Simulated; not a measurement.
Consider MgV2O6 (C2/m), space group C2/m.

The structure is monoclinic, space group C2/m (No. 12). Conventional cell: a = 9.139 Å, b = 3.449 Å, c = 6.548 Å, α = 90.00°, β = 114.09°, γ = 90.00°. Nearest to Mg lie 6 O at 2.00 to 2.16 Å. Nearest to V lie 5 O at 1.66 to 2.10 Å. Nearest to O lie 1 V at 1.67 Å and 1 Mg at 2.00 Å. Nearest to O lie 3 V at 1.82 to 2.10 Å. Nearest to O lie 1 V at 1.66 Å and 2 Mg at 2.16 Å. Farther neighbours and most contacts between anions are not listed.

```xyz
9
Lattice="4.5688 -1.7244 -0.0806 4.5688 1.7244 -0.0806 -2.5674 0.0000 6.0242" Properties=species:S:1:pos:R:3 pbc="T T T"
Mg    0.0000    0.0000    0.0000
V     6.5387    0.0000    2.0022
V     0.0316    0.0000    3.8608
O     8.1559    0.0000    1.5847
O    -1.5856    0.0000    4.2783
O     4.8660    0.0000    3.2684
O     1.7043    0.0000    2.5945
O     5.6994    0.0000    0.5657
O     0.8709    0.0000    5.2973
```

Computed with an electronic-structure code: DFT LDA, scalar-relativistic, plane waves, PAW. Run with cutoff 420 eV, 8×8×4 k-mesh, fixed occupations.

Question: Predict the high-frequency dielectric tensor.

The monoclinic system has no axis of order above two, so three different principal values are allowed. The principal values of the high-frequency dielectric tensor are 4.40, 5.75 and 6.69.

High-frequency dielectric tensor:

```
5.70 0.00 0.27
0.00 6.69 0.00
0.27 0.00 4.46
```

Measured cost of this study's runs, whether or not they are used above (MgV2O6, 9 atoms, cutoff 420 eV), all on 1 × NVIDIA GB200 with 16 threads of Arm Neoverse V2, shared host:

| run | level | k-mesh | wall time |
| --- | --- | --- | --- |
| SCF | PBEsol | 6×6×4 | 1.5 s |
| cell relaxation | PBEsol | 6×6×4 | 7.9 s |
| cell relaxation | PBEsol | 8×8×4 | 7.4 s |
| DFPT phonons and Raman tensors | PBEsol | 8×8×4 | 24 s |
| cell relaxation | LDA | 8×8×4 | 13 s |
| DFPT phonons and Raman tensors | LDA | 8×8×4 | 36 s |

[Logs are printed without paths, hosts, clocks, repeated set-up lines and the standing remarks that a program may print on its own settings, such as how far it seeks lower states.]

[Hosts, paths, dates, database ids (printed as entryN), source tags and the programs' standing remarks are cut or masked in the printed files.]
